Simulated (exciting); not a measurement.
# Core excitons at the O K edge of Li2O

Wanted: the near-edge spectrum and the bound core excitons at the O K edge of Li2O.

Method: X-ray absorption, core-level Bethe-Salpeter equation, exchange and statically screened direct term, Tamm-Dancoff, all-electron LAPW+lo PBE, in exciting sodium.

## Step 1: Set-up

Symmetry: Fm-3m, No. 225, cubic system. Conventional cell: a = 4.610 Å, b = 4.610 Å, c = 4.610 Å, α = 90.00°, β = 90.00°, γ = 90.00°. Nearest to O lie 8 Li at 2.00 Å. Nearest to Li lie 4 O at 2.00 Å. Farther neighbours and most contacts between anions are not listed.

Coordinates:

```xyz
3
Lattice="0.0000 2.3050 2.3050 2.3050 0.0000 2.3050 2.3050 2.3050 0.0000" Properties=species:S:1:pos:R:3 pbc="T T T"
O     0.0000    0.0000    0.0000
Li    3.4575    3.4575    3.4575
Li    1.1525    1.1525    1.1525
```

Differences between curves are given as r.m.s. difference over r.m.s. height.

## Step 2: Ground state

The species files are the program's own, with muffin-tin radii set in the input.

Input file input.xml:

```
<input>
  <title>Li2O</title>
  <structure speciespath="." autormt="false" epslat="1.0e-5">
    <crystal>
      <basevect>0.0000000000 4.3558187165 4.3558187165</basevect>
      <basevect>4.3558187165 0.0000000000 4.3558187165</basevect>
      <basevect>4.3558187165 4.3558187165 0.0000000000</basevect>
    </crystal>
    <species speciesfile="O.xml" rmt="1.755">
      <atom coord="0.0000000000 0.0000000000 0.0000000000"/>
    </species>
    <species speciesfile="Li.xml" rmt="1.904">
      <atom coord="0.7500000000 0.7500000000 0.7500000000"/>
      <atom coord="0.2500000000 0.2500000000 0.2500000000"/>
    </species>
  </structure>
  <groundstate do="fromscratch" xctype="GGA_PBE" ngridk="5 5 5" rgkmax="7" gmaxvr="14" nempty="8" swidth="0.001" maxscl="100" epsengy="1e-5"/>
</input>
```

On the command line:

```sh
OMP_NUM_THREADS=1 mpirun -n 2 exciting
```

Numbers of over 12 decimals in the logs are rounded to 6 here.

What it wrote:

```text
EXCITING SODIUM started
********************************************************************************
* Ground-state run starting from atomic densities                              *
********************************************************************************
+ Starting initialization                                                      +
[... lattice and species ...]
 Spin treatment                             :    spin-unpolarised
 Number of Bravais lattice symmetries       :      48
[...]
+ Self-consistent loop stopped                                                 +
 STATE.OUT is written
********************************************************************************
* Groundstate module stopped                                                   *
********************************************************************************
 Total time spent (seconds)                 :        15.21
- CAUTION! Warnings have been written in file WARNING.OUT !                    -
| EXCITING SODIUM stopped                                                      =
[key lines of the parts left out:]
Total energy                               :       -90.43224345
Fermi energy                               :         0.12901539
```

The job ended after 16 s (2 MPI ranks of Arm Neoverse V1, shared host).

The warnings file holds hints only, no warning.

The mesh shows a gap of 5.34 eV. Core levels (Dirac, from the valence top):

| atom | level | energy (eV) |
| --- | --- | --- |
| O | 1s1/2 | -503.1 |

## Step 3: A richer basis for the empty states

Each species file gets more local orbitals, built from u and its energy derivative at 0.15 Ha and u at 0.9 Ha.

input.xml is that of step 2.

Input file SPECIES.xml, added lines:

```
<lo l="L">  <!-- L = 0, 1, 2 -->
  <wf matchingOrder="0" trialEnergy="0.1500" searchE="false"/>
  <wf matchingOrder="1" trialEnergy="0.1500" searchE="false"/>
  <wf matchingOrder="0" trialEnergy="0.9000" searchE="false"/>
</lo>
```

On the command line:

```sh
OMP_NUM_THREADS=1 mpirun -n 2 exciting
```

What it wrote:

```text
EXCITING SODIUM started
********************************************************************************
* Ground-state run starting from atomic densities                              *
********************************************************************************
+ Starting initialization                                                      +
[... lattice and species ...]
 Spin treatment                             :    spin-unpolarised
 Number of Bravais lattice symmetries       :      48
[...]
+ Self-consistent loop stopped                                                 +
 STATE.OUT is written
********************************************************************************
* Groundstate module stopped                                                   *
********************************************************************************
 Total time spent (seconds)                 :        14.63
- CAUTION! Warnings have been written in file WARNING.OUT !                    -
| EXCITING SODIUM stopped                                                      =
[key lines of the parts left out:]
Total energy                               :       -90.43281266
Fermi energy                               :         0.12961297
```

The job ended after 16 s (2 MPI ranks).

Against the first ground state the total energy moves by -5 meV an atom and the gap by -0.02 eV.

## Step 4: Screening, kernels and BSE for O atom 1

The absorber has 8 Li at 2.00 Å (cubic, site symmetry m-3m).

Changes to input.xml since step 3:

```diff
@@ -16,3 +16,20 @@
   </structure>
-  <groundstate do="fromscratch" xctype="GGA_PBE" ngridk="5 5 5" rgkmax="7" gmaxvr="14" nempty="8" swidth="0.001" maxscl="100" epsengy="1e-5"/>
+  <groundstate do="skip" xctype="GGA_PBE" ngridk="5 5 5" rgkmax="7" gmaxvr="14" nempty="8" swidth="0.001" maxscl="100" epsengy="1e-5"/>
+  <xs xstype="BSE" ngridk="6 6 6" ngridq="6 6 6" vkloff="0.097 0.273 0.493" rgkmax="7" nempty="16" gqmax="3" lmaxapwwf="5" lmaxemat="2" broad="0.01654" tevout="true">
+    <energywindow intv="18.239 19.856" points="439"/>
+    <screening screentype="full" nempty="31"/>
+    <BSE xas="true" xasspecies="1" xasatom="1" xasedge="K" bsetype="singlet" nstlxas="1 12"/>
+    <qpointset>
+      <qpoint>0 0 0</qpoint>
+    </qpointset>
+    <plan>
+      <doonly task="xsgeneigvec"/>
+      <doonly task="writepmatxs"/>
+      <doonly task="scrgeneigvec"/>
+      <doonly task="scrwritepmat"/>
+      <doonly task="screen"/>
+      <doonly task="scrcoulint"/>
+      <doonly task="exccoulint"/>
+    </plan>
+  </xs>
 </input>
```

Input file input.xml for the last start (plan only):

```
  <plan>
    <doonly task="bse"/>
  </plan>
```

On the command line:

```sh
OMP_NUM_THREADS=1 mpirun -n 2 exciting
OMP_NUM_THREADS=2 exciting
```

What it wrote:

```text
| EXCITING SODIUM started for task xsgeneigvec ( 301)                          =
One-shot GS runs for BSE calculations
One-shot GS runs for k+qmt/2 grids
Info(xsgeneigvec): Generating eigenvectors for Q-point      1
Info(xsgeneigvec): Generation of eigenvectors finished
| EXCITING SODIUM started for task writepmatxs ( 320)                          =
Info(writepmatxs): Momentum matrix elements finished
| EXCITING SODIUM started for task scrgeneigvec ( 401)                         =
One-shot GS runs for BSE calculations
One-shot GS runs for k+qmt/2 grids
[...]
Info(setup_bse_block): Setting up RR part of hamiltonian
Info(setup_bse_block): Singlet spin state
Info(bse): Diagonalizing RR Hamiltonian (TDA)
Info(bse): Invoking Lapack routine ZHEEVR
      5184 eigen solutions found in the interval:
         i1=       1 i2=    5184
Info(bse): Writing excition energies and oscillator strengths to text file.
Info(makespectrum_dist): Making spectrum using formula for coupling with time reversed AR basis.
Info(makespectrum_dist): Using formalism for vanishing momentum transfer.
Info(writederived): Writing quantities derived from the macroscopic dielectric function.
Info(bselauncher): Spectrum finished for iqmt=  1
Info(bselauncher): All done for BSE type singlet
```

Wall time 25 min (2 MPI ranks).

Wall time by task: xsgeneigvec 5.8 s, writepmatxs 11 s, scrgeneigvec 6 s, scrwritepmat 2.8 s, screen 2.7 min, scrcoulint 15 min, exccoulint 5 min, bse 2 min.

The O K spectrum of O atom 1 (energy from the Kohn–Sham onset, core level to the lowest empty state found on the meshes used, 508.14 eV; the shifted mesh sets it, since it comes nearer the band minimum than the ground-state mesh; Im ε scaled to the maximum of the singlet run; cut below the end of the band set):

| E (eV) | Im ε |
| --- | --- |
| -4.5 | 0.02 |
| -4.0 | 0.03 |
| -3.5 | 0.03 |
| -3.0 | 0.05 |
| -2.5 | 0.07 |
| -2.0 | 0.12 |
| -1.5 | 0.26 |
| -1.0 | 0.70 |
| -0.5 | 0.90 |
| 0.0 | 0.52 |
| 0.5 | 0.37 |
| 1.0 | 0.28 |
| 1.5 | 0.22 |
| 2.0 | 0.18 |
| 2.5 | 0.16 |
| 3.0 | 0.17 |
| 3.5 | 0.25 |
| 4.0 | 0.59 |
| 4.5 | 0.79 |
| 5.0 | 0.61 |
| 5.5 | 0.52 |
| 6.0 | 0.43 |
| 6.5 | 0.29 |
| 7.0 | 0.19 |
| 7.5 | 0.13 |
| 8.0 | 0.08 |
| 8.5 | 0.06 |
| 9.0 | 0.05 |
| 9.5 | 0.05 |
| 10.0 | 0.06 |
| 10.5 | 0.07 |
| 11.0 | 0.09 |
| 11.5 | 0.10 |
| 12.0 | 0.10 |
| 12.5 | 0.09 |
| 13.0 | 0.08 |
| 13.5 | 0.07 |
| 14.0 | 0.07 |
| 14.5 | 0.09 |
| 15.0 | 0.13 |
| 15.5 | 0.18 |
| 16.0 | 0.18 |
| 16.5 | 0.14 |
| 17.0 | 0.12 |
| 17.5 | 0.12 |
| 18.0 | 0.14 |
| 18.5 | 0.16 |
| 19.0 | 0.21 |
| 19.5 | 0.28 |

Maxima (height): -0.7 eV (1.00), 4.4 eV (0.81), 15.7 eV (0.19) and 19.5 eV (0.28).

The Hamiltonian has 5184 rows. The lowest groups of eigenvalues and the brightest ones, on the scale above. Core spinors bring spin-forbidden partners, so dark means forbidden by spin or by symmetry, and the shifted mesh splits states that symmetry would keep together:

```
energy (eV)  states within 10 meV  relative strength
     -1.638                     2               dark
     -1.039                     2             0.0015
     -1.023                     2               dark
     -0.765                     1               dark
     -0.742                     3               0.53
     -0.711                     2               1.00
     -0.701                     2               0.21
      4.147                     2               0.14
      4.219                     2               0.39
      4.234                     2               0.10
      4.258                     2               0.10
```

## Step 5: Independent particles

Changes to input.xml since step 4:

```diff
@@ -20,3 +20,3 @@
     <screening screentype="full" nempty="31"/>
-    <BSE xas="true" xasspecies="1" xasatom="1" xasedge="K" bsetype="singlet" nstlxas="1 12"/>
+    <BSE xas="true" xasspecies="1" xasatom="1" xasedge="K" bsetype="IP" nstlxas="1 12"/>
     <qpointset>
@@ -25,9 +25,3 @@
     <plan>
-      <doonly task="xsgeneigvec"/>
-      <doonly task="writepmatxs"/>
-      <doonly task="scrgeneigvec"/>
-      <doonly task="scrwritepmat"/>
-      <doonly task="screen"/>
-      <doonly task="scrcoulint"/>
-      <doonly task="exccoulint"/>
+      <doonly task="bse"/>
     </plan>
```

On the command line:

```sh
OMP_NUM_THREADS=2 exciting
```

What it wrote:

```text
| EXCITING SODIUM started for task bse ( 445)                                  =
Info(bselauncher): Init time:    0.259198
Info(bselauncher): Setting up and diagonalizing BSE Hamiltonian.
Info(bselauncher): Using momentum transfer vectors from list :   1 to  1
Info(bselauncher): Distributing qmt-points over   1 processes.
Info(bselauncher): BSE type: IP
Info(bselauncher): Momentum transfer list index: iqmt=  1
Info(bselauncher): Momentum transfer: vqmtl=   0.000   0.000   0.000
Info(bse): Inspecting occupations...
Info(setranges_modxs): Number of non-reduced k-points:      216
[...]
highest unoccupied state:  18
  Opening gap with a scissor of:      0.000/H      0.000/eV
Info(select_transitions): Number of participating transitions:    5184
Info(bse): Selecting transitions...
Info(bse):bsegap (eV):   508.141669
Info(bse): IP requested, nothing much to do
Info(bse): Writing excition energies and oscillator strengths to text file.
Info(makespectrum_dist): Making spectrum using formula for coupling with time reversed AR basis.
Info(makespectrum_dist): Using formalism for vanishing momentum transfer.
Info(writederived): Writing quantities derived from the macroscopic dielectric function.
Info(bselauncher): Spectrum finished for iqmt=  1
Info(bselauncher): All done for BSE type IP
```

The job ended after 1.5 s (2 threads).

Maxima (height): 2.4 eV (0.33), 8.4 eV (0.80), 13.0 eV (0.15) and 17.7 eV (0.26). The spectrum differs from the singlet run by 102 % r.m.s. Moving the earlier curve by +3.3 eV leaves 49 %. The highest maximum lies at 8.4 eV (0.80), against -0.7 eV (1.00).

## Step 6: Exchange alone

Changes to input.xml since step 5:

```diff
@@ -20,3 +20,3 @@
     <screening screentype="full" nempty="31"/>
-    <BSE xas="true" xasspecies="1" xasatom="1" xasedge="K" bsetype="IP" nstlxas="1 12"/>
+    <BSE xas="true" xasspecies="1" xasatom="1" xasedge="K" bsetype="RPA" nstlxas="1 12"/>
     <qpointset>
```

On the command line:

```sh
OMP_NUM_THREADS=2 exciting
```

What it wrote:

```text
| EXCITING SODIUM started for task bse ( 445)                                  =
Info(bselauncher): Init time:    0.260578
Info(bselauncher): Setting up and diagonalizing BSE Hamiltonian.
Info(bselauncher): Using momentum transfer vectors from list :   1 to  1
Info(bselauncher): Distributing qmt-points over   1 processes.
Info(bselauncher): BSE type: RPA
Info(bselauncher): Momentum transfer list index: iqmt=  1
Info(bselauncher): Momentum transfer: vqmtl=   0.000   0.000   0.000
Info(bse): Inspecting occupations...
Info(setranges_modxs): Number of non-reduced k-points:      216
[...]
Info(setup_bse_block): Setting up RR part of hamiltonian
Info(setup_bse_block): Using RPA approximation
Info(bse): Diagonalizing RR Hamiltonian (TDA)
Info(bse): Invoking Lapack routine ZHEEVR
      5184 eigen solutions found in the interval:
         i1=       1 i2=    5184
Info(bse): Writing excition energies and oscillator strengths to text file.
Info(makespectrum_dist): Making spectrum using formula for coupling with time reversed AR basis.
Info(makespectrum_dist): Using formalism for vanishing momentum transfer.
Info(writederived): Writing quantities derived from the macroscopic dielectric function.
Info(bselauncher): Spectrum finished for iqmt=  1
Info(bselauncher): All done for BSE type RPA
```

Run time: 1.9 min. Hardware: 2 threads.

Maxima (height): 2.4 eV (0.32), 8.5 eV (0.80), 13.0 eV (0.15) and 17.7 eV (0.26). The spectrum differs from the independent-particle run by 4 % r.m.s.

## Step 7: Broadening

Changed against the first singlet run: half width (eV) from 0.45 to 1.35.

Changes to input.xml since step 6:

```diff
@@ -17,6 +17,6 @@
   <groundstate do="skip" xctype="GGA_PBE" ngridk="5 5 5" rgkmax="7" gmaxvr="14" nempty="8" swidth="0.001" maxscl="100" epsengy="1e-5"/>
-  <xs xstype="BSE" ngridk="6 6 6" ngridq="6 6 6" vkloff="0.097 0.273 0.493" rgkmax="7" nempty="16" gqmax="3" lmaxapwwf="5" lmaxemat="2" broad="0.01654" tevout="true">
+  <xs xstype="BSE" ngridk="6 6 6" ngridq="6 6 6" vkloff="0.097 0.273 0.493" rgkmax="7" nempty="16" gqmax="3" lmaxapwwf="5" lmaxemat="2" broad="0.04961" tevout="true">
     <energywindow intv="18.239 19.856" points="439"/>
     <screening screentype="full" nempty="31"/>
-    <BSE xas="true" xasspecies="1" xasatom="1" xasedge="K" bsetype="RPA" nstlxas="1 12"/>
+    <BSE xas="true" xasspecies="1" xasatom="1" xasedge="K" bsetype="singlet" nstlxas="1 12"/>
     <qpointset>
```

On the command line:

```sh
OMP_NUM_THREADS=2 exciting
```

What it wrote:

```text
| EXCITING SODIUM started for task bse ( 445)                                  =
Info(bselauncher): Init time:    0.256280
Info(bselauncher): Setting up and diagonalizing BSE Hamiltonian.
Info(bselauncher): Using momentum transfer vectors from list :   1 to  1
Info(bselauncher): Distributing qmt-points over   1 processes.
Info(bselauncher): BSE type: singlet
Info(bselauncher): Momentum transfer list index: iqmt=  1
Info(bselauncher): Momentum transfer: vqmtl=   0.000   0.000   0.000
Info(bse): Inspecting occupations...
[...]
Info(setup_bse_block): Setting up RR part of hamiltonian
Info(setup_bse_block): Singlet spin state
Info(bse): Diagonalizing RR Hamiltonian (TDA)
Info(bse): Invoking Lapack routine ZHEEVR
      5184 eigen solutions found in the interval:
         i1=       1 i2=    5184
Info(bse): Writing excition energies and oscillator strengths to text file.
Info(makespectrum_dist): Making spectrum using formula for coupling with time reversed AR basis.
Info(makespectrum_dist): Using formalism for vanishing momentum transfer.
Info(writederived): Writing quantities derived from the macroscopic dielectric function.
Info(bselauncher): Spectrum finished for iqmt=  1
Info(bselauncher): All done for BSE type singlet
```

The job ended after 2 min (2 threads).

Against the singlet run the r.m.s. difference is 39 %. The highest maximum lies at 4.6 eV (0.45), against -0.7 eV (1.00). Only the width of each line changes; the area stays. A table step wider than the lines misses their tops.

```
E (eV)  first run  this run
 -11.0       0.00      0.01
 -10.0       0.00      0.01
  -9.0       0.01      0.02
  -8.0       0.01      0.02
  -7.0       0.01      0.03
  -6.0       0.01      0.03
  -5.0       0.02      0.05
  -4.0       0.03      0.07
  -3.0       0.05      0.12
  -2.0       0.12      0.22
  -1.0       0.70      0.39
   0.0       0.52      0.41
   1.0       0.28      0.31
   2.0       0.18      0.26
   3.0       0.17      0.28
   4.0       0.59      0.40
   5.0       0.61      0.44
   6.0       0.43      0.34
   7.0       0.19      0.23
   8.0       0.08      0.14
   9.0       0.05      0.11
  10.0       0.06      0.10
  11.0       0.09      0.10
  12.0       0.10      0.10
  13.0       0.08      0.10
  14.0       0.07      0.10
  15.0       0.13      0.12
  16.0       0.18      0.14
  17.0       0.12      0.13
  18.0       0.14      0.14
  19.0       0.21      0.16
```

(Part 1 of 2 ends here.)

[Banner, clock and machine lines of the logs are left out without a mark of their own.]

[Logs are printed without paths, hosts, clocks, repeated set-up lines and the standing remarks that a program may print on its own settings, such as how far it seeks lower states.]

[Hosts, paths, dates, database ids (printed as entryN), source tags and the programs' standing remarks are cut or masked in the printed files.]
